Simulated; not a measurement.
# The substitutional impurity Ca_Mg in MgO (Fm-3m) at charge 0, part 2 of 2

Wanted: the geometry of Ca_Mg at charge 0 in MgO (Fm-3m), and the states that it brings. We take a cell of 54 host atoms with 1 Mg taken out and 1 Ca put in.

Plane-wave PAW DFT, r2SCAN; relaxation and single points of a defect supercell.

So far: The starting structure; Relaxing the atoms, r2SCAN.

**3. Levels and charges at this geometry**

Level of this step: plane-wave PAW DFT, r2SCAN; single point of a neutral defect supercell on the structure relaxed with r2SCAN; PAW set soft_1.

Defect states can disperse in a cell of this size, so the energy is taken again at a 2×2×2 shifted mesh, on the relaxed structure. This run also reports how far each state near the gap is spread.

The sampling is now a 2×2×2 shifted mesh.

The input, q0.point/input.yaml:

```yaml
crystal:
  checkpoint: "../q0.relax.run"
  host: checkpoint
basis:
  ecutwfc: 500
  xc_grid: 2
hamiltonian:
  xc: r2scan
  pseudopotentials: { kind: paw, paw: { folder: soft_1 } }
kpoints:
  mp_grid: { grid: [2, 2, 2], shift: [0.5, 0.5, 0.5] }
scf:
  occupations: { method: fermi_dirac, width: 0.01 }
  max_iter: 100
output:
  forces: true
  eigenvalues: true
  charged_corrections:
    epsilon: 3.24
    static_epsilon: 10.37
    defect_position: [0.666667, 0.666667, 0.333333]
  eigenstates: { localisation: true }
  populations: true
  band_densities: [{ bands: [v1, v1] }, { bands: [c1, c1] }]
  write_density: true
  write_potential: true
  volumetric_format: npy
checkpoint:
  read: "../q0.relax.run"
  write: "../q0.point.run"
  compress: false
  write_wavefunctions: false
  write_every: 100000
```

Run with:

```sh
dft run input.yaml --threads 4 --pin off --max-ram 7536MiB --backend cpu --events-out ev --progress --plain --runs-dir out
```

Numbers of over 12 decimals in the logs are rounded to 6 here.

The log of the run:

```text
[...]
Warning: at least one further symmetry operation maps every atom of the structure, as the run holds it, onto an atom to within 2.80e-5 (fractional), and is not used: no operation is sought that the atoms, as the run holds them, miss by more than 2.00e-5, [...]
crystal.checkpoint: the structure is that of <dir>, a `relax` run, at its step 4: its result, under r2scan at a charge of 0 e; 54 atoms read, 0 with a starting moment; crystal.structure_sha256 for this input is
[...]
Crystal: 54 atoms, lattice volume = 502.776 Å³
Basis set: ecut = 500 eV, 12675 PW (Γ), exchange–correlation on 144×144×144 points (8 copies of the dense FFT grid, shifted against one another)
Bands: 270, of which v1, the nominal top of the filled ones, is band 216 counted from 1 (215 counted from 0)
Symmetry: 1 space group operations
[...]
k-points: 4 of 8 (time reversal used)
[...]
Stability of the state it starts from, as read at its close in the unpolarized treatment: not read negative (Ritz values of 1 − χ₀K, real part plus size of imaginary part, from 0.96 to 1.2, by its mixing steps under no symmetry)
[...]
SCF iter   6: F=-67349.334931 eV  HF=-67349.334931 eV  |F-HF|=1.73e-8  |Δ(HF+E_count)|=   3.77e-7  Δρ=4.46e-6  dr2=4.82e-8  dr2_τ=8.78e-9  ethr=2.31e-11  ⟨swp⟩=10.5  Hψ=7385  notcnv=0
SCF 1 converged in 6 iterations: F = -67349.334931 eV  dr2 = 4.82e-8
[...]
SCF converged after 6 iterations
Free energy (F): -67349.334931 eV
[...]
Internal energy: -67349.334931 eV  (E = F + TS)
E sigma→0 (E₀):  -67349.334931 eV
Fermi energy:    10.966136 eV
[...]
--- Forces (eV/Å), atoms counted from 1 ---
  atom   1  Mg    -0.00061475    -0.00150175    -0.00477881
  atom   2  O     -0.00020061    -0.00091949     0.00251926
  [... 12 atoms left out ...]
  atom  15  Mg     0.00233552    -0.00385009    -0.00331803
  [... 12 atoms left out ...]
  atom  28  O     -0.00831187    -0.00530011    -0.01294710
  [... 3 atoms left out ...]
  atom  32  O     -0.00429480    -0.01258542    -0.00507279
  [... 1 atom left out ...]
  atom  34  O      0.01181472     0.00449949     0.00874223
  [... 9 atoms left out ...]
  atom  44  O     -0.01237848    -0.00531671    -0.00943497
  [... 1 atom left out ...]
  atom  46  O      0.00571568     0.01194034     0.00481650
  atom  47  Mg    -0.00076130    -0.00216479     0.00211033
  [... 2 atoms left out ...]
  atom  50  O      0.00904120     0.00445572     0.01234805
  atom  51  Ca     0.00072462     0.00029016     0.00008075
  [... 1 atom left out ...]
  atom  53  Mg    -0.00410033    -0.00412330     0.00173037
  [... 1 atom left out ...]
  max |Σ_I F_I| component: 1.19e-2 eV/Å
--- Band table (eV) ---
[...]
[... further k-points left out ...]
--- Löwdin populations: 54 sites ---
  site symbol       q [e]
     0     Mg      8.4337
     1      O      7.4277
  [... 12 atoms left out ...]
    14     Mg      8.4364
  [... 12 atoms left out ...]
    27      O      7.4181
  [... 3 atoms left out ...]
    31      O      7.4181
  [... 1 atom left out ...]
    33      O      7.4181
  [... 9 atoms left out ...]
    43      O      7.4181
  [... 1 atom left out ...]
    45      O      7.4181
    46     Mg      8.4363
  [... 2 atoms left out ...]
    49      O      7.4181
    50     Ca      8.3157
  [... 1 atom left out ...]
    52     Mg      8.4364
  [... 1 atom left out ...]
  spilling = 0.009016 (of n_electrons = 432.000000)
--- Band densities, each state counted as filled ---
  window                                       electrons  max residual (eV)  cut levels
  bands: [v1, v1]                               2.000000            6.0e-10           1
  bands: [c1, c1]                               2.000000             9.1e-5           0
```

Run time: 65 s. Hardware: 4 threads of Arm Neoverse V1, shared host; peak memory 3.4 GiB; 4.3 min of CPU time.

The column dr2 measures how far the density is from self-consistency, as an energy; F and HF (Harris–Foulkes) agree once it is small.

Under r2SCAN at a 2×2×2 shifted mesh the largest force component on this structure is 0.01 eV/Å.

From eigenstates.tsv, first k-point; energies on the run's zero. The participation number counts the atoms that a state is spread over, of 54; bands count from 0.

```
spin  band  energy (eV)  occupation  participation  largest share on  share
both   210        7.365        2.00           20.9               O32   0.10
both   211        7.465        2.00           27.9               O32   0.05
both   212        7.517        2.00           30.5               O26   0.04
both   213        7.517        2.00           30.5               O52   0.04
both   214        7.843        2.00           28.8               O32   0.06
both   215        7.843        2.00           28.8               O28   0.05
both   216       14.082        0.00           53.5               O26   0.02
both   217       15.929        0.00            8.3              Ca51   0.33
both   218       16.011        0.00            3.5              Ca51   0.52
both   219       16.011        0.00            3.5              Ca51   0.52
both   220       16.044        0.00           21.9              Ca51   0.17
```

Under r2SCAN at the first k-point of a 2×2×2 shifted mesh, the highest filled state is spread over 29 of 54 atoms, and the lowest empty one, 6.24 eV above it, is spread over 53 of 54 atoms.

Valence electrons by atom (Löwdin), nearest atoms first, with the excess over far atoms of the same element, which can also hold differences between inequivalent host sites (the log counts sites from 0):

```
atom  distance from the centre (Å)  electrons  excess
Ca51                          0.00      8.316       -
 O46                          2.21      7.418  -0.010
 O34                          2.21      7.418  -0.010
 O28                          2.21      7.418  -0.010
 O50                          2.21      7.418  -0.010
 O44                          2.21      7.418  -0.010
 O32                          2.21      7.418  -0.010
Mg53                          3.00      8.436   0.001
```

Smooth density of the highest filled band in the ac plane at fractional y = 0.667, through the centre, with atoms of Mg and Ca within 0.45 Å of it.

Ten steps, logarithmic in the rise over the least value, from '_' (-0.16 × 1e-3 Å⁻³) to '@' (5.41 × 1e-3 Å⁻³), each cell a mean:
```
==__========----++----==========++==--========--==
----====++====--------==++****++------==++++++++==
================--========++**++==--======++****++
========--==========++==--==++==----====--==++++++
--======--========++****++======--==++++++========
--==================****++====----==++****++==----
==--==========__======++++====----====++++++==----
++==----======--++++----========++++==--======----
------==++++====++==--==++++++==++==--====++++====
------==++**++==------==**####++----====++**##**==
========++****==--======++####**====++====**####++
==++++==--++++++==++**++==++****====****====****++
==++**++==========**####**==++++====####**++==++==
--++****++========++####**++**%%**==**####**======
====++++====----====++****++##@@@@##==******++----
++==----------==++++--------++@@@@%%##====------==
++------========++----==++++==++%%@@@@**==++++====
==--====++++++==----==++**####++++%%@@##++**##**++
==========****++--======**####**==++**++++**####++
==++++==--++**++==++**++==**##**====****==++****++
==++**++====++++==++##**++==++++====**##**====++++
--==****++========++####**++====--==**####++==--==
====++++++==--::--==++****++==--====++****++==----
++==========--==============--==++++====++====--==
```
Columns run along a (8.9 Å), rows up along c (8.9 Å). Atoms in or near the plane, at fractional coordinates: Mg at (0.00, 0.00), Mg at (0.00, 0.33), Mg at (0.00, 0.67), Mg at (0.33, 0.00), Mg at (0.33, 0.33), Mg at (0.33, 0.67), Mg at (0.67, 0.00), Ca at (0.67, 0.33), Mg at (0.67, 0.67).

Smooth density of the lowest empty band in the ac plane at fractional y = 0.667, through the centre, with atoms of Mg and Ca within 0.45 Å of it.

Values in units of 1e-3 Å⁻³, 13 rows by 16 columns, each cell a mean:
```
3.2 3.0 4.2 4.0 3.6 3.2 2.7 4.2 4.0 3.7 3.2 2.8 3.5 3.9 3.8 3.1
3.9 4.3 4.8 4.0 3.9 4.1 4.0 4.6 4.1 3.8 4.2 4.0 4.3 4.1 3.3 3.7
4.1 3.8 4.3 4.8 4.1 4.0 3.5 3.5 4.3 4.2 4.2 4.1 3.8 4.4 4.4 4.0
3.2 3.9 4.0 4.1 2.7 3.2 3.4 3.7 4.0 2.9 3.1 3.2 3.8 4.1 3.8 2.7
3.7 3.0 4.1 3.9 3.0 3.8 2.9 4.6 4.5 4.1 3.5 2.9 3.5 3.9 3.8 3.0
3.5 4.0 4.3 3.3 3.6 4.0 4.4 5.2 4.1 4.0 4.6 4.2 4.6 4.0 3.2 3.7
4.1 4.0 4.3 4.2 3.9 4.4 4.5 4.1 3.0 2.0 2.7 3.9 4.6 4.9 4.2 3.8
3.3 3.8 3.9 4.2 2.9 3.4 4.5 3.5 1.8 0.8 1.8 1.3 2.8 4.6 4.6 2.8
4.0 3.3 4.4 4.3 2.9 4.2 3.4 4.7 2.7 1.2 5.0 3.5 1.3 3.6 4.7 3.1
3.0 3.2 4.3 3.8 3.8 3.0 3.1 5.0 4.1 2.2 1.3 1.8 0.7 2.4 4.1 4.2
4.2 3.9 4.4 4.2 4.0 4.0 3.9 4.5 4.9 4.3 3.4 2.2 2.1 3.4 4.2 4.6
4.0 3.4 3.5 4.5 3.8 3.7 3.5 3.3 4.4 4.6 4.4 4.5 3.8 4.5 5.1 4.2
3.4 3.4 3.9 4.1 2.7 3.9 3.1 3.9 3.9 2.9 3.5 3.4 4.4 4.6 4.3 2.9
```
Columns run along a (8.9 Å), rows up along c (8.9 Å). Atoms in or near the plane, at fractional coordinates: Mg at (0.00, 0.00), Mg at (0.00, 0.33), Mg at (0.00, 0.67), Mg at (0.33, 0.00), Mg at (0.33, 0.33), Mg at (0.33, 0.67), Mg at (0.67, 0.00), Ca at (0.67, 0.33), Mg at (0.67, 0.67).

Valence density in the ac plane at fractional y = 0.667, through the centre, with atoms of Mg and Ca within 0.45 Å of it. It is the smooth field of the valence electrons, not physical close to the nuclei.

Ten steps, logarithmic in the rise over the least value, from '0' (0 e/Å³) to '9' (25 e/Å³), each cell a mean:
```
9830000588400003896100016
5520000045300000354100001
0000000000000000000000000
0000000000000000000000000
0000000000000000000000000
1000001320000002200000012
6200004774000016861000057
9610003898200007995000059
9730000588400003786100016
4420000035200000244000001
0000000000000000000000000
0000000000000000000000000
0000000000000011100000000
1000001210000124320000012
6300004773000135653000047
9710003898200036765200049
9830000688400014666300016
4520000145200001455300001
0000000000000000122100000
0000000000000000000000000
0000000000000000000000000
1000001210000002200000012
6200003774000016751000047
9710003898200007995000059
```
Columns run along a (8.9 Å), rows up along c (8.9 Å). Atoms in or near the plane, at fractional coordinates: Mg at (0.00, 0.00), Mg at (0.00, 0.33), Mg at (0.00, 0.67), Mg at (0.33, 0.00), Mg at (0.33, 0.33), Mg at (0.33, 0.67), Mg at (0.67, 0.00), Ca at (0.67, 0.33), Mg at (0.67, 0.67).

From the caveats of place-levels on the r2SCAN run of this state at a 2×2×2 shifted mesh, each cut to its opening words:

- charge 0: its alignment with the host at atomic sites is doubtful: the cell is too small to show whether the defect's potential has decayed: take a larger one

**4. Results**

```json
{"charge": "0", "total moment": "none, the run has no spin polarisation", "energy gained in the first finished relaxation of this state as set up": "1.86 eV, from the randomly displaced start", "largest displacement from the ideal sites": "0.10 Å", "neighbours of Ca51": "O 2.21, O 2.21, O 2.21, O 2.21, O 2.21, O 2.21 Å", "move of Ca51 off its site": "0.00 Å", "highest filled state at the first k-point": "spread over 29 of 54 atoms", "lowest empty state at the first k-point": "6.24 eV above it, spread over 53 of 54 atoms"}
```

**Reading.** At charge 0 the cell relaxes by 1.86 eV from its start (a figure that depends in part on that start) in its first finished relaxation; after the last one (r2SCAN) atoms stand up to 0.10 Å from the ideal sites; at the first k-point the highest filled state is spread over 29 of 54 atoms and the lowest empty one lies 6.24 eV above it. place-levels (r2SCAN) holds charge 0 at 0 μB, and puts (+1/0) at 0.00 eV (with band filling) and (0/−1) at 5.72 eV (with band filling) above the valence top, with a gap of 5.68 eV. The energy fell by 1.860 eV from the randomly displaced start; against the sites as typed, O46 ends farthest off, by 0.10 Å, once the mean shift is taken out. Keep in mind: the images are only 8.9 Å apart; r2SCAN makes the gap too small and tends to spread out bound carriers.

[Logs are printed without paths, hosts, clocks, repeated set-up lines and the standing remarks that a program may print on its own settings, such as how far it seeks lower states.]

[Hosts, paths, dates, database ids (printed as entryN), source tags and the programs' standing remarks are cut or masked in the printed files.]

[A defect's name tells the site on which it was built; relaxed atoms can leave that site.]

[For some hosts the program warned that the k-mesh of the response run may be too coarse for force constants and the static dielectric constant; such warnings are not shown here.]
